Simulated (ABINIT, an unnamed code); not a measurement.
# W (Tungsten): electron-phonon coupling, part 2 of 6

Wanted: the coupling constant λ of W (Tungsten) at ambient pressure.

ABINIT 10.8.3; DFT PBE, scalar-relativistic, plane waves, PseudoDojo norm-conserving pseudopotentials.

So far. Step 3 (Relaxation): The volume changes by +1.9 % in this run and stands +1.9 % from the first cell. Step 4 (Self-consistent run for the response): The cell stands at -0.23 GPa: the relaxation ran with a smoothed and higher cutoff, and the difference is a stress of the finite basis. The relaxed cell has a = 3.184 Å (conventional setting).

### 5. Linear response at Γ

At q = 0 one unit cell holds all displacements. The response is solved for single atoms along the cell's directions, and symmetry skips those that follow from others. The crystal is treated as a metal, which screens a static field, so no field response is asked.

File dfpt_gamma.abi:

```

# common to the responses
getwfk_filepath "gso_WFK"
kptopt 2
nqpt 1
qpt 0.0 0.0 0.0
asr 0
chneut 0

# displacements
rfphon 1
rfatpol 1 1
rfdir 1 1 1
tolvrs 1.0d-10
prtwf 0
prtpot 1

# basis, mesh and filling
ecut 31.0
ngkpt 12 12 12
nshiftk 1
shiftk 0.0 0.0 0.0
istwfk *1
occopt 7
tsmear 0.01
nband 13
nstep 100
diemac 1000000.0
prtebands 0
prtgsr 0

# cell and atoms
acell 3*1.0 Angstrom
rprim 
    -1.592116235 1.592116235 1.592116235
    1.592116235 -1.592116235 1.592116235
    1.592116235 1.592116235 -1.592116235
ntypat 1
znucl 74
natom 1
typat 1
xred 
    0.0 0.0 0.0
pp_dirpath "./pseudo"
pseudos "W.upf"
```

The run is started by

```
OMP_NUM_THREADS=1 mpirun -n 16 abinit dfpt_gamma.abi > dfpt_gamma.log
```

Numbers of over 12 decimals in the logs are rounded to 6 here.

dfpt_gamma.abo, the main output file:

```text
[banners, grids, parts of the stress and lines that vanish by symmetry left out]
- input  file    -> dfpt_gamma.abi
- output file    -> dfpt_gamma.abo
- root for input  files -> dfpt_gammai
- root for output files -> dfpt_gammao

 Symmetries : space group Im -3 m (#229); Bravais cI (body-center cubic)
================================================================================
 Values of the parameters that define the memory need of the present run (RF).
     intxc =       0      iscf =       7    lmnmax =       8     lnmax =       8
     mgfft =      30  mpssoang =       4    mqgrid =    3001     natom =       1
  nloc_mem =       1    nspden =       1   nspinor =       1    nsppol =       1
      nsym =      48    n1xccc =    2501    ntypat =       1    occopt =       7
   xclevel =       2
-    mband =          13        mffmem =           1         mkmem =          55
-   mkqmem =          55        mk1mem =          55           mpw =         935
      nfft =       27000          nkpt =         868
- my_mband =          13
================================================================================
================================================================================

--------------------------------------------------------------------------------
------------- Echo of variables that govern the present computation ------------
--------------------------------------------------------------------------------
-
- outvars: echo of selected default values
-   iomode0 =  0 , fftalg0 =312 , wfoptalg0 =  0
-
- outvars: echo of global parameters not present in the input file
-  max_nthreads =    1
-
 -outvars: echo values of preprocessed input variables --------
            acell      1.8897261259E+00  1.8897261259E+00  1.8897261259E+00 Bohr
              amu      1.83850000E+02
              asr           0
           chneut           0
             ecut      3.10000000E+01 Hartree
-          fftalg         312
           istwfk        1    0    0    0    0    0    1    0    0    0
                         0    0    0    0    0    0    0    0    0    0
                         0    0    0    0    0    0    0    0    0    0
                         0    0    0    0    0    0    0    0    0    0
                         0    0    0    0    0    0    0    0    0    0
                       outvar_i_n : Printing only first  50 k-points.
              ixc     -101130
              kpt      0.00000000E+00  0.00000000E+00  0.00000000E+00
                       8.33333333E-02  0.00000000E+00  0.00000000E+00
                       1.66666667E-01  0.00000000E+00  0.00000000E+00
                       2.50000000E-01  0.00000000E+00  0.00000000E+00
                       [...]
                       outvar_i_n : Printing only first  50 k-points.
           kptopt           2
         kptrlatt       12    0    0      0   12    0      0    0   12
          kptrlen      6.25338995E+01
P           mkmem          55
P          mkqmem          55
P          mk1mem          55
            natom           1
            nband          13
           nbdbuf           2
            ngfft          30      30      30
             nkpt         868
             nqpt           1
            nstep         100
             nsym          48
           ntypat           1
              occ      2.000000  2.000000  2.000000  2.000000  2.000000  2.000000
                       2.000000  0.000000  0.000000  0.000000  0.000000  0.000000
                       0.000000
                       2.000000  2.000000  2.000000  2.000000  2.000000  2.000000
                       [...]
                       prtocc : prtvol=0, do not print more k-points.
           occopt           7
        optdriver           1
        prtebands           0
           prtgsr           0
           prtpot           1
            prtwf           0
           rfphon           1
            rprim     -1.5921162350E+00  1.5921162350E+00  1.5921162350E+00
                       1.5921162350E+00 -1.5921162350E+00  1.5921162350E+00
                       1.5921162350E+00  1.5921162350E+00 -1.5921162350E+00
          spgroup         229
           symrel      1  0  0   0  1  0   0  0  1      -1  0  0   0 -1  0   0  0 -1
                      -1 -1 -1   0  0  1   0  1  0       1  1  1   0  0 -1   0 -1  0
                       0  1  0   1  0  0  -1 -1 -1       0 -1  0  -1  0  0   1  1  1
                       0  0  1  -1 -1 -1   1  0  0       0  0 -1   1  1  1  -1  0  0
                       [...]
           tolvrs      1.00000000E-10
            typat      1
              wtk        0.00058    0.00116    0.00116    0.00116    0.00116    0.00116
                         0.00058    0.00116    0.00116    0.00116    0.00116    0.00116
                         0.00116    0.00116    0.00116    0.00116    0.00116    0.00116
                         0.00116    0.00116    0.00116    0.00116    0.00116    0.00116
                       [...]
                       outvars : Printing only first  50 k-points.
            znucl       74.00000

================================================================================

 chkinp: Checking input parameters for consistency.

================================================================================
== DATASET  1 ==================================================================
-   mpi_nproc: 16, omp_nthreads: 1 (-1 if OMP is not activated)

--- !DatasetInfo
iteration_state: {dtset: 1, }
dimensions: {natom: 1, nkpt: 868, mband: 13, nsppol: 1, nspinor: 1, nspden: 1, mpw: 935, }
cutoff_energies: {ecut:  31.0, pawecutdg:  -1.0, }
electrons: {nelect:   1.40000000E+01, charge:   0.00000000E+00, occopt:   7.00000000E+00, tsmear:   1.00000000E-02, }
meta: {optdriver: 1, rfphon: 1, }
...

 mkfilename: getwfk from: gso_WFK

 Real(R)+Recip(G) space primitive vectors, cartesian coordinates (Bohr,Bohr^-1):
 R(1)= -3.0086636  3.0086636  3.0086636  G(1)=  0.0000000  0.1661867  0.1661867
 R(2)=  3.0086636 -3.0086636  3.0086636  G(2)=  0.1661867  0.0000000  0.1661867
 R(3)=  3.0086636  3.0086636 -3.0086636  G(3)=  0.1661867  0.1661867  0.0000000
 Unit cell volume ucvol=  1.0893838E+02 bohr^3
 Angles (23,13,12)=  1.09471221E+02  1.09471221E+02  1.09471221E+02 degrees
 setup1 : take into account q-point for computing boxcut.

 getcut: wavevector=  0.0000  0.0000  0.0000  ngfft=  30  30  30
         ecut(hartree)=     31.000   => boxcut(ratio)=   2.29689

 getcut : COMMENT -
  Note that boxcut > 2.2 ; recall that boxcut=Gcut(box)/Gcut(sphere) = 2
  is sufficient for exact treatment of convolution.
  Such a large boxcut is a waste : you could raise ecut
  e.g. ecut=   40.886858 Hartrees makes boxcut=2

--- Pseudopotential description ------------------------------------------------
- pspini: atom type   1  psp file is ./pseudo/W.upf

   1.63903531E+02                                ecore*ucvol(ha*bohr**3)
--------------------------------------------------------------------------------

 ==>  initialize data related to q vector <==

 The list of irreducible perturbations for this q vector is:
    1)    idir= 1    ipert=   1

================================================================================

 The perturbation idir=   2  ipert=   1 is
 symmetric of a previously calculated perturbation.
 So, its SCF calculation is not needed.

 The perturbation idir=   3  ipert=   1 is
 symmetric of a previously calculated perturbation.
 So, its SCF calculation is not needed.

--------------------------------------------------------------------------------
 Perturbation wavevector (in red.coord.)   0.000000  0.000000  0.000000
 Perturbation : displacement of atom   1   along direction   1
 Found     6 symmetries that leave the perturbation invariant.
 symkpt : the number of k-points, thanks to the symmetries,
 is reduced to   189 .

--------------------------------------------------------------------------------

--------------------------------------------------------------------------------

 dfpt_looppert : total number of electrons, from k and k+q
  fully or partially occupied states are    1.400000E+01 and    1.400000E+01.
 Initialisation of the first-order wave-functions :
  ireadwf=   0

--- !BeginCycle
iteration_state: {dtset: 1, }
solver: {iscf: 7, nstep: 100, nline: 4, wfoptalg: 0, }
tolerances: {tolvrs: 1.00E-10, }
...

     iter   2DEtotal(Ha)        deltaE(Ha) residm    vres2
-ETOT  1  0.385798     -1.369E+03 3.679E+00 2.842E+02
 ETOT  2  1.98538370307233E-03 -3.838E-01 7.964E-02 5.443E+00
 ETOT  3 -1.38295397732691E-04 -2.124E-03 2.508E-04 2.290E-01
 ETOT  4 -2.33147777521481E-04 -9.485E-05 4.306E-05 6.133E-03
 ETOT  5 -2.36109224147185E-04 -2.961E-06 2.583E-07 7.003E-06
 ETOT  6 -2.36111662047733E-04 -2.438E-09 3.445E-08 1.182E-08
 ETOT  7 -2.36111674780659E-04 -1.273E-11 4.942E-10 1.453E-10
 ETOT  8 -2.36111673643791E-04  1.137E-12 6.546E-11 1.464E-13

 At SCF step    8       vres2   =  1.46E-13 < tolvrs=  1.00E-10 =>converged.
================================================================================

 ----iterations are completed or convergence reached----

 Mean square residual over all n,k,spin=   44.228E-15; max=  65.462E-12

 Thirteen components of 2nd-order total energy (hartree) are
 1,2,3: 0th-order hamiltonian combined with 1st-order wavefunctions
     kin0=   8.89540943E+02 eigvalue=   3.92453813E+01  local=  -7.32818406E+02
 4,5,6: 1st-order hamiltonian combined with 1st and 0th-order wfs
 loc psp =  -1.82971956E+03  Hartree=   3.88434916E+02     xc=  -8.94393253E+01
 note that "loc psp" includes a xc core correction that could be resolved
 7,8,9: eventually, occupation + non-local contributions
    edocc=   2.71782558E+02     enl0=   6.02867164E+02   enl1=  -9.09506903E+02
 1-9 gives the relaxation energy (to be shifted if some occ is /=2.0)
   erelax=  -1.36961323E+03
 10,11,12 Non-relaxation  contributions : frozen-wavefunctions and Ewald
 fr.local=   8.87202227E+02 fr.nonlo=   4.54753051E+02  Ewald=   0.00000000E+00
 13,14 Frozen wf xc core corrections (1) and (2)
 frxc 1  =  -1.53738927E+02  frxc 2 =   1.81396643E+02
 Resulting in :
 2DEtotal=   -0.2361116739E-03 Ha. Also 2DEtotal=   -0.642492595489E-02 eV
    (2DErelax=   -1.3696132298E+03 Ha. 2DEnonrelax=    1.3696129937E+03 Ha)
    (  non-var. 2DEtotal :   -2.3615512134E-04 Ha)

================================================================================

 ---- first-order wavefunction calculations are completed ----

 ==> Compute Derivative Database <==

  2nd-order matrix (non-cartesian coordinates, masses not included,
   asr not included )
     j1       j2             matrix element
  dir pert dir pert     real part     imaginary part

   1    1   1    1        -0.0002361557         0.0000000000
   1    1   2    1         0.0000787186         0.0000000000
   1    1   3    1         0.0000787186         0.0000000000
   1    1   2    3         0.0000000000         0.0000000000
   1    1   3    3         0.0000000000         0.0000000000

   2    1   1    1         0.0000787186         0.0000000000
   2    1   2    1        -0.0002361557         0.0000000000
   2    1   3    1         0.0000787186         0.0000000000
   2    1   1    3         0.0000000000         0.0000000000
   2    1   3    3         0.0000000000         0.0000000000

   3    1   1    1         0.0000787186         0.0000000000
   3    1   2    1         0.0000787186         0.0000000000
   3    1   3    1        -0.0002361557         0.0000000000
   3    1   1    3         0.0000000000         0.0000000000
   3    1   2    3         0.0000000000         0.0000000000

   1    3   2    1         0.0000000000         0.0000000000
   1    3   3    1         0.0000000000         0.0000000000

   2    3   1    1         0.0000000000         0.0000000000
   2    3   3    1         0.0000000000         0.0000000000

   3    3   1    1         0.0000000000         0.0000000000
   3    3   2    1         0.0000000000         0.0000000000

  Dynamical matrix, in cartesian coordinates,
   if specified in the inputs, asr has been imposed
     j1       j2             matrix element
  dir pert dir pert     real part    imaginary part

   1    1   1    1        -0.0000086962         0.0000000000
   1    1   2    1         0.0000000000         0.0000000000
   1    1   3    1         0.0000000000         0.0000000000

   2    1   1    1         0.0000000000         0.0000000000
   2    1   2    1        -0.0000086962         0.0000000000
   2    1   3    1        -0.0000000000         0.0000000000

   3    1   1    1         0.0000000000         0.0000000000
   3    1   2    1        -0.0000000000         0.0000000000
   3    1   3    1        -0.0000086962         0.0000000000

  Phonon wavevector (reduced coordinates) :  0.00000  0.00000  0.00000
 Phonon energies in Hartree :
  -5.093931E-06 -5.093931E-06 -5.093930E-06
 Phonon frequencies in cm-1    :
- -1.117989E+00 -1.117989E+00 -1.117988E+00

== END DATASET(S) ==============================================================
================================================================================

 -outvars: echo values of variables after computation
            acell      1.8897261259E+00  1.8897261259E+00  1.8897261259E+00 Bohr
           etotal     -2.3611167364E-04
            fcart      0.0000000000E+00  0.0000000000E+00  0.0000000000E+00
           strten      0.0000000000E+00  0.0000000000E+00  0.0000000000E+00
================================================================================
```

With one atom there are acoustic modes alone, which should vanish; they come out at 1.12 cm⁻¹ in size, the error that the sum rule removes later.

(Continued in part 3 of 6.)

[Host names and launcher messages were left out of these logs when they were recorded.]

[Logs are printed without paths, hosts, clocks, repeated set-up lines and the standing remarks that a program may print on its own settings, such as how far it seeks lower states.]

[Hosts, paths, dates, database ids (printed as entryN), source tags and the programs' standing remarks are cut or masked in the printed files.]
